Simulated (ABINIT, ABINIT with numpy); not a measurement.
# Zero-point renormalisation of the gap of C (Diamond) by perturbation theory, part 2 of 2

Wanted: Fan–Migdal and Debye–Waller terms at the band edges of C (Diamond), and their convergence with the wavevector mesh.

ABINIT 10.8.3; DFT PBE, scalar-relativistic, plane waves, PseudoDojo norm-conserving pseudopotentials.

So far. Step 8 (The electron–phonon self-energy, k-mesh 24×24×24, fine …): On the mass shell the zero-point shift moves by +0 meV from the mesh before. Step 9 (Bands for the sum, k-mesh 32×32×32): Against step 4 (now k-mesh 32×32×32), the gap on the mesh of this run goes from 4.49 eV to 4.19 eV.

## 10. Self-energy, k-mesh 32×32×32, fine mesh 32×32×32

eph_q32.abi

```
# electron-phonon self-energy
optdriver 7
eph_task 4
getddb_filepath "merged_DDB"
getdvdb_filepath "merged_DVDB"
getwfk_filepath "nscf32_14o_WFK"
getpot_filepath "gso_POT"
ddb_ngqpt 4 4 4
eph_ngqpt_fine 32 32 32
eph_stern 1
eph_intmeth 1
zcut 0.01 eV
tmesh 0.0 100.0 9
gw_qprange 0
symsigma 1
eph_frohl_ntheta 12
nfreqsp 241
freqspmax 2.4 eV
prtphdos 0
mixprec 1
boxcutmin 1.1
tolwfr 1.0d-14

# basis, mesh and filling
ecut 41.0
ngkpt 32 32 32
nshiftk 1
shiftk 0.0 0.0 0.0
istwfk *1
occopt 1
nband 14
nstep 100
diemac 9.0
prtebands 0
prtgsr 0

# cell and atoms
acell 4.766014085 4.766014085 4.766014085
rprim 
    -0.7071067812 0.0 0.7071067812
    0.0 0.7071067812 0.7071067812
    -0.7071067812 0.7071067812 0.0
ntypat 1
znucl 6
natom 2
typat 1 1
xred 
    0.5 0.5 0.5
    0.25 0.25 0.25
pp_dirpath "./pseudo"
pseudos "C.upf"
```

On the command line:

```console
$ OMP_NUM_THREADS=1 mpirun -n 4 abinit eph_q32.abi > eph_q32.log
```

Run time: 6 min. Hardware: 4 MPI ranks of Intel Xeon at 2.80GHz (Skylake/Cascade Lake), shared host; peak memory 0.19 GiB.

Bands 1 to 4 are filled; E_QP and Z are left blank where the level sits near a pole and the linearised equation fails. Self energy, by row:

```csv
T (K),k1,k2,k3,band,E_KS (eV),E_QP (eV),E_QP - E_KS (eV),Re Sigma(E_KS) (eV),Im Sigma(E_KS) (eV),Z,Fan-Migdal (eV),Debye-Waller (eV)
0,0,0,0,2,10.29,10.41,0.119,0.13,-0.001,0.91,-1.6,1.73
0,0,0,0,3,10.29,10.41,0.119,0.13,-0.001,0.91,-1.6,1.73
0,0,0,0,4,10.29,10.41,0.119,0.13,-0.001,0.91,-1.6,1.73
0,0,0,0,5,15.92,-,-,-0.309,-0.164,-,-1.905,1.596
0,0,0,0,6,15.92,-,-,-0.309,-0.164,-,-1.905,1.596
0,0,0,0,7,15.92,-,-,-0.309,-0.164,-,-1.905,1.596
300,0,0,0,2,10.29,10.41,0.119,0.132,-0.001,0.901,-1.815,1.948
300,0,0,0,3,10.29,10.41,0.119,0.132,-0.001,0.901,-1.815,1.948
300,0,0,0,4,10.29,10.41,0.119,0.132,-0.001,0.901,-1.815,1.948
300,0,0,0,5,15.92,-,-,-0.316,-0.173,-,-2.112,1.796
300,0,0,0,6,15.92,-,-,-0.316,-0.173,-,-2.112,1.796
300,0,0,0,7,15.92,-,-,-0.316,-0.173,-,-2.112,1.796
600,0,0,0,2,10.29,10.42,0.126,0.149,-0.002,0.845,-2.475,2.624
600,0,0,0,3,10.29,10.42,0.126,0.149,-0.002,0.845,-2.475,2.624
600,0,0,0,4,10.29,10.42,0.126,0.149,-0.002,0.845,-2.475,2.624
600,0,0,0,5,15.92,-,-,-0.358,-0.215,-,-2.779,2.42
600,0,0,0,6,15.92,-,-,-0.358,-0.215,-,-2.779,2.42
600,0,0,0,7,15.92,-,-,-0.358,-0.215,-,-2.779,2.42
0,0.375,0.375,0,3,4.538,-,-,-0.017,-0.102,-,-1.293,1.276
0,0.375,0.375,0,4,4.538,-,-,-0.017,-0.102,-,-1.293,1.276
0,0.375,0.375,0,5,14.48,14.3,-0.181,-0.199,-0.001,0.906,-0.73,0.53
300,0.375,0.375,0,3,4.538,-,-,-0.015,-0.106,-,-1.451,1.436
300,0.375,0.375,0,4,4.538,-,-,-0.015,-0.106,-,-1.451,1.436
300,0.375,0.375,0,5,14.48,14.3,-0.184,-0.205,-0.001,0.898,-0.802,0.597
600,0.375,0.375,0,3,4.538,-,-,-0.011,-0.127,-,-1.946,1.935
600,0.375,0.375,0,4,4.538,-,-,-0.011,-0.127,-,-1.946,1.935
600,0.375,0.375,0,5,14.48,14.27,-0.214,-0.243,-0.003,0.883,-1.047,0.804
```

Non-adiabatic Allen-Heine-Cardona theory, fixed cell. Table of shift of the fundamental gap, on the mass shell by temperature:

```csv
temperature (K),"shift of the fundamental gap, on the mass shell (meV)"
0,-329
100,-330
200,-332
300,-337
400,-350
500,-368
600,-392
700,-420
800,-452
```

On the mass shell the zero-point shift moves by +0 meV from the mesh before.

## 11. Self-energy on 32×32×32, plain treatment of q = Γ, k-mesh 32×32×32, fine mesh 32×32×32

eph_q32-nofrohl.abi, as its differences from eph_q32.abi of step 10:

```diff
@@ -15,3 +15,3 @@
 symsigma 1
-eph_frohl_ntheta 12
+eph_frohl_ntheta 0
 nfreqsp 241
```

On the command line:

```console
$ OMP_NUM_THREADS=1 mpirun -n 4 abinit eph_q32-nofrohl.abi > eph_q32-nofrohl.log
```

The job ended after 5.1 min (4 MPI ranks; peak memory 0.19 GiB).

Bands 1 to 4 are filled; E_QP and Z are left blank where the level sits near a pole and the linearised equation fails. Self energy, by row:

```csv
T (K),k1,k2,k3,band,E_KS (eV),E_QP (eV),E_QP - E_KS (eV),Re Sigma(E_KS) (eV),Im Sigma(E_KS) (eV),Z,Fan-Migdal (eV),Debye-Waller (eV)
0,0,0,0,2,10.29,10.41,0.119,0.13,-0.001,0.91,-1.599,1.73
0,0,0,0,3,10.29,10.41,0.119,0.13,-0.001,0.91,-1.599,1.73
0,0,0,0,4,10.29,10.41,0.119,0.13,-0.001,0.91,-1.599,1.73
0,0,0,0,5,15.92,-,-,-0.309,-0.164,-,-1.905,1.596
0,0,0,0,6,15.92,-,-,-0.309,-0.164,-,-1.905,1.596
0,0,0,0,7,15.92,-,-,-0.309,-0.164,-,-1.905,1.596
300,0,0,0,2,10.29,10.41,0.119,0.132,-0.001,0.901,-1.815,1.948
300,0,0,0,3,10.29,10.41,0.119,0.132,-0.001,0.901,-1.815,1.948
300,0,0,0,4,10.29,10.41,0.119,0.132,-0.001,0.901,-1.815,1.948
300,0,0,0,5,15.92,-,-,-0.316,-0.173,-,-2.112,1.796
300,0,0,0,6,15.92,-,-,-0.316,-0.173,-,-2.112,1.796
300,0,0,0,7,15.92,-,-,-0.316,-0.173,-,-2.112,1.796
600,0,0,0,2,10.29,10.42,0.126,0.149,-0.002,0.845,-2.475,2.624
600,0,0,0,3,10.29,10.42,0.126,0.149,-0.002,0.845,-2.475,2.624
600,0,0,0,4,10.29,10.42,0.126,0.149,-0.002,0.845,-2.475,2.624
600,0,0,0,5,15.92,-,-,-0.359,-0.215,-,-2.779,2.42
600,0,0,0,6,15.92,-,-,-0.359,-0.215,-,-2.779,2.42
600,0,0,0,7,15.92,-,-,-0.359,-0.215,-,-2.779,2.42
0,0.375,0.375,0,3,4.538,-,-,-0.017,-0.102,-,-1.293,1.276
0,0.375,0.375,0,4,4.538,-,-,-0.017,-0.102,-,-1.293,1.276
0,0.375,0.375,0,5,14.48,14.3,-0.181,-0.199,-0.001,0.906,-0.73,0.53
300,0.375,0.375,0,3,4.538,-,-,-0.015,-0.106,-,-1.451,1.436
300,0.375,0.375,0,4,4.538,-,-,-0.015,-0.106,-,-1.451,1.436
300,0.375,0.375,0,5,14.48,14.3,-0.184,-0.205,-0.001,0.898,-0.802,0.597
600,0.375,0.375,0,3,4.538,-,-,-0.011,-0.127,-,-1.946,1.935
600,0.375,0.375,0,4,4.538,-,-,-0.011,-0.127,-,-1.946,1.935
600,0.375,0.375,0,5,14.48,14.27,-0.215,-0.243,-0.003,0.883,-1.047,0.804
```

Non-adiabatic Allen-Heine-Cardona theory, fixed cell. The shift of the fundamental gap, on the mass shell by temperature:

```csv
temperature (K),"shift of the fundamental gap, on the mass shell (meV)"
0,-329
100,-331
200,-332
300,-337
400,-350
500,-368
600,-392
700,-420
800,-452
```

This run: without the zone-centre correction, so q = Γ counts as a plain point of the mesh.

## 12. Convergence with the mesh

This step: DFT PBE, scalar-relativistic, plane waves, PseudoDojo norm-conserving pseudopotentials (ABINIT with numpy post-processing).

Hardware: a CPU of Intel Xeon at 2.80GHz (Skylake/Cascade Lake), shared host.

Fundamental gap on each mesh; potentials interpolated from the coarse mesh. Series, by row:

```csv
mesh of the sum,Kohn-Sham gap (eV),"zero-point shift, linearised quasiparticle equation (meV)",zero-point shift on the mass shell (meV),the same without the zone-centre correction (meV),shift at 300 K on the mass shell (meV),CPU time with the phonons (s)
4x4x4,4.49,-242,-486,-588,-491,2104
8x8x8,4.19,-284,-330,-343,-337,2140
16x16x16,4.19,-297,-329,-331,-336,2359
24x24x24,4.19,-299,-329,-329,-337,2872
32x32x32,4.19,-300,-329,-329,-337,3835
```

## 13. Self-energy on 4×4×4, broadening 1 meV, zcut 0.001 eV

This step: DFT PBE, scalar-relativistic, plane waves, PseudoDojo norm-conserving pseudopotentials (ABINIT 10.8.3).

eph_q4-zcut1.abi, as its differences from eph_q32-nofrohl.abi of step 11:

```diff
@@ -5,9 +5,9 @@
 getdvdb_filepath "merged_DVDB"
-getwfk_filepath "nscf32_14o_WFK"
+getwfk_filepath "nscf4_14o_WFK"
 getpot_filepath "gso_POT"
 ddb_ngqpt 4 4 4
-eph_ngqpt_fine 32 32 32
+eph_ngqpt_fine 4 4 4
 eph_stern 1
 eph_intmeth 1
-zcut 0.01 eV
+zcut 0.001 eV
 tmesh 0.0 100.0 9
@@ -15,3 +15,3 @@
 symsigma 1
-eph_frohl_ntheta 0
+eph_frohl_ntheta 12
 nfreqsp 241
@@ -25,3 +25,3 @@
 ecut 41.0
-ngkpt 32 32 32
+ngkpt 4 4 4
 nshiftk 1
```

On the command line:

```console
$ OMP_NUM_THREADS=1 mpirun -n 4 abinit eph_q4-zcut1.abi > eph_q4-zcut1.log
```

The job ended after 3.8 s (4 MPI ranks; peak memory 0.08 GiB).

Numbers from this step:

- Kohn–Sham gap: 4.49 eV
- zero-point shift, linearised: -241 meV
- zero-point shift on the mass shell: -487 meV
- CBM k: 0.25, 0.25, 0
- valence shift: 112 meV, on the mass shell, 0 K
- conduction shift: -375 meV, on the mass shell, 0 K
- Z of the valence top: 0.598
- Z of the conduction bottom: 0.464
- gap shift at 300 K: -492 meV

Bands 1 to 4 are filled; E_QP and Z are left blank where the level sits near a pole and the linearised equation fails. Self energy, by row:

```csv
T (K),k1,k2,k3,band,E_KS (eV),E_QP (eV),E_QP - E_KS (eV),Re Sigma(E_KS) (eV),Im Sigma(E_KS) (eV),Z,Fan-Migdal (eV),Debye-Waller (eV)
0,0,0,0,2,10.29,10.36,0.067,0.112,0,0.598,-1.557,1.668
0,0,0,0,3,10.29,10.36,0.067,0.112,0,0.598,-1.557,1.668
0,0,0,0,4,10.29,10.36,0.067,0.112,0,0.598,-1.557,1.668
0,0,0,0,5,15.92,15.78,-0.136,-0.261,0,0.52,-1.8,1.539
0,0,0,0,6,15.92,15.78,-0.136,-0.261,0,0.52,-1.8,1.539
0,0,0,0,7,15.92,15.78,-0.136,-0.261,0,0.52,-1.8,1.539
300,0,0,0,2,10.29,10.36,0.067,0.112,0,0.597,-1.673,1.786
300,0,0,0,3,10.29,10.36,0.067,0.112,0,0.597,-1.673,1.786
300,0,0,0,4,10.29,10.36,0.067,0.112,0,0.597,-1.673,1.786
300,0,0,0,5,15.92,15.78,-0.137,-0.266,0,0.516,-1.913,1.647
300,0,0,0,6,15.92,15.78,-0.137,-0.266,0,0.516,-1.913,1.647
300,0,0,0,7,15.92,15.78,-0.137,-0.266,0,0.516,-1.913,1.647
600,0,0,0,2,10.29,10.37,0.072,0.125,0,0.574,-2.19,2.314
600,0,0,0,3,10.29,10.37,0.072,0.125,0,0.574,-2.19,2.314
600,0,0,0,4,10.29,10.37,0.072,0.125,0,0.574,-2.19,2.314
600,0,0,0,5,15.92,-,-,-0.315,-0.001,-,-2.45,2.135
600,0,0,0,6,15.92,-,-,-0.315,-0.001,-,-2.45,2.135
600,0,0,0,7,15.92,-,-,-0.315,-0.001,-,-2.45,2.135
0,0.25,0.25,0,3,6.162,-,-,0.191,-0.001,-,-1.125,1.316
0,0.25,0.25,0,4,6.162,-,-,0.191,-0.001,-,-1.125,1.316
0,0.25,0.25,0,5,14.78,-,-,-0.375,-0.001,-,-1.23,0.855
300,0.25,0.25,0,3,6.162,-,-,0.194,-0.001,-,-1.214,1.408
300,0.25,0.25,0,4,6.162,-,-,0.194,-0.001,-,-1.214,1.408
300,0.25,0.25,0,5,14.78,-,-,-0.38,-0.001,-,-1.294,0.915
600,0.25,0.25,0,3,6.162,-,-,0.213,-0.001,-,-1.612,1.825
600,0.25,0.25,0,4,6.162,-,-,0.213,-0.001,-,-1.612,1.825
600,0.25,0.25,0,5,14.78,-,-,-0.421,-0.001,-,-1.607,1.186
```

Non-adiabatic Allen-Heine-Cardona theory, fixed cell. The shift of the fundamental gap, on the mass shell by temperature:

```csv
temperature (K),"shift of the fundamental gap, on the mass shell (meV)"
0,-487
100,-487
200,-488
300,-492
400,-504
500,-522
600,-546
700,-575
800,-609
```

This run: changed: zcut 0.001 eV.

The two runs compared:

```csv
quantity,this run,reference run on the same mesh,difference
zero-point shift on the mass shell (meV),-487,-486,-1
"conduction shift (meV, on the mass shell, 0 K)",-375,-374,-1
gap shift at 300 K (meV),-492,-491,-1
```

## 14. Self-energy on 4×4×4, broadening 100 meV, zcut 0.1 eV

The geometry of step 13 again, with the broadening changed.

eph_q4-zcut100.abi, as its differences from eph_q4-zcut1.abi of step 13:

```diff
@@ -11,3 +11,3 @@
 eph_intmeth 1
-zcut 0.001 eV
+zcut 0.1 eV
 tmesh 0.0 100.0 9
```

On the command line:

```console
$ OMP_NUM_THREADS=1 mpirun -n 4 abinit eph_q4-zcut100.abi > eph_q4-zcut100.log
```

Run time: 3.9 s. Hardware: 4 MPI ranks; peak memory 0.08 GiB; 14 s of CPU time.

Numbers from this step:

```
zero-point shift, linearised       : -322 meV
zero-point shift on the mass shell : -439 meV
conduction shift                   : -327 meV, on the mass shell, 0 K
Z of the valence top               : 0.8
Z of the conduction bottom         : 0.713
gap shift at 300 K                 : -443 meV
```

Bands 1 to 4 are filled. Self energy, by row:

```csv
T (K),k1,k2,k3,band,E_KS (eV),E_QP (eV),E_QP - E_KS (eV),Re Sigma(E_KS) (eV),Im Sigma(E_KS) (eV),Z,Fan-Migdal (eV),Debye-Waller (eV)
0,0,0,0,2,10.29,10.38,0.089,0.112,-0.005,0.8,-1.557,1.668
0,0,0,0,3,10.29,10.38,0.089,0.112,-0.005,0.8,-1.557,1.668
0,0,0,0,4,10.29,10.38,0.089,0.112,-0.005,0.8,-1.557,1.668
0,0,0,0,5,15.92,15.75,-0.165,-0.258,-0.042,0.639,-1.796,1.539
0,0,0,0,6,15.92,15.75,-0.165,-0.258,-0.042,0.639,-1.796,1.539
0,0,0,0,7,15.92,15.75,-0.165,-0.258,-0.042,0.639,-1.796,1.539
300,0,0,0,2,10.29,10.38,0.09,0.112,-0.005,0.798,-1.674,1.786
300,0,0,0,3,10.29,10.38,0.09,0.112,-0.005,0.798,-1.674,1.786
300,0,0,0,4,10.29,10.38,0.09,0.112,-0.005,0.798,-1.674,1.786
300,0,0,0,5,15.92,15.75,-0.167,-0.262,-0.043,0.635,-1.909,1.647
300,0,0,0,6,15.92,15.75,-0.167,-0.262,-0.043,0.635,-1.909,1.647
300,0,0,0,7,15.92,15.75,-0.167,-0.262,-0.043,0.635,-1.909,1.647
600,0,0,0,2,10.29,10.39,0.097,0.124,-0.007,0.781,-2.19,2.314
600,0,0,0,3,10.29,10.39,0.097,0.124,-0.007,0.781,-2.19,2.314
600,0,0,0,4,10.29,10.39,0.097,0.124,-0.007,0.781,-2.19,2.314
600,0,0,0,5,15.92,15.73,-0.184,-0.31,-0.054,0.594,-2.445,2.135
600,0,0,0,6,15.92,15.73,-0.184,-0.31,-0.054,0.594,-2.445,2.135
600,0,0,0,7,15.92,15.73,-0.184,-0.31,-0.054,0.594,-2.445,2.135
0,0.25,0.25,0,3,6.162,6.264,0.102,0.145,-0.083,0.706,-1.171,1.316
0,0.25,0.25,0,4,6.162,6.264,0.102,0.145,-0.083,0.706,-1.171,1.316
0,0.25,0.25,0,5,14.78,14.55,-0.233,-0.327,-0.083,0.713,-1.182,0.855
300,0.25,0.25,0,3,6.162,6.265,0.104,0.147,-0.084,0.703,-1.261,1.408
300,0.25,0.25,0,4,6.162,6.265,0.104,0.147,-0.084,0.703,-1.261,1.408
300,0.25,0.25,0,5,14.78,14.55,-0.235,-0.331,-0.084,0.71,-1.246,0.915
600,0.25,0.25,0,3,6.162,6.273,0.111,0.166,-0.096,0.672,-1.659,1.825
600,0.25,0.25,0,4,6.162,6.273,0.111,0.166,-0.096,0.672,-1.659,1.825
600,0.25,0.25,0,5,14.78,14.53,-0.252,-0.372,-0.098,0.678,-1.557,1.186
```

Non-adiabatic Allen-Heine-Cardona theory, fixed cell. The shift of the fundamental gap, on the mass shell by temperature:

```csv
temperature (K),"shift of the fundamental gap, on the mass shell (meV)"
0,-439
100,-439
200,-440
300,-443
400,-454
500,-473
600,-496
700,-525
800,-556
```

This run: changed: zcut 0.1 eV.

Side by side:

```csv
quantity,this run,reference run on the same mesh,difference
zero-point shift on the mass shell (meV),-439,-486,47
"conduction shift (meV, on the mass shell, 0 K)",-327,-374,47
gap shift at 300 K (meV),-443,-491,48
```

The two runs differ clearly in the conduction shift: -327 meV, on the mass shell, 0 K against -374 meV, on the mass shell, 0 K.

## 15. Summary of results

| Quantity | Value |
| --- | --- |
| Kohn–Sham gap | 4.19 eV |
| zero-point shift of the gap, 4×4×4 wavevectors | -486 meV on the mass shell, -242 meV linearised |
| zero-point shift of the gap, 8×8×8 wavevectors | -330 meV on the mass shell, -284 meV linearised |
| zero-point shift of the gap, 16×16×16 wavevectors | -329 meV on the mass shell, -297 meV linearised |
| zero-point shift of the gap, 24×24×24 wavevectors | -329 meV on the mass shell, -299 meV linearised |
| zero-point shift of the gap, 32×32×32 wavevectors | -329 meV on the mass shell, -300 meV linearised |
| shift at 300 K, densest mesh | -337 meV |

What this shows: Zero-point motion shifts the gap of C (Diamond) by -329 meV on the densest mesh, 8 % of the Kohn–Sham gap, and heating to 300 K adds -8 meV. The cell is of space group Fd-3m. On the densest mesh the valence top moves by +130 meV and the conduction bottom by -199 meV at 0 K. The last refinement of the mesh changed the shift by +0 meV, which is small against the shift. On the 4×4×4 mesh the band edge falls on another point than on the densest one, so the state is not quite the same. The crystal is not polar, so the switch for the Fröhlich term changes only how the one point q = Γ is weighted, which fades as the mesh grows. Thermal expansion and anharmonic terms are left out, and cutoffs and meshes are modest. On the mass shell means the self-energy taken at the Kohn–Sham level; linearised means that value times the weight Z.

[Launcher and loader lines and one remark on files are left out of these logs.]

[Logs are printed without paths, hosts, clocks, repeated set-up lines and the standing remarks that a program may print on its own settings, such as how far it seeks lower states.]

[Hosts, paths, dates, database ids (printed as entryN), source tags and the programs' standing remarks are cut or masked in the printed files.]
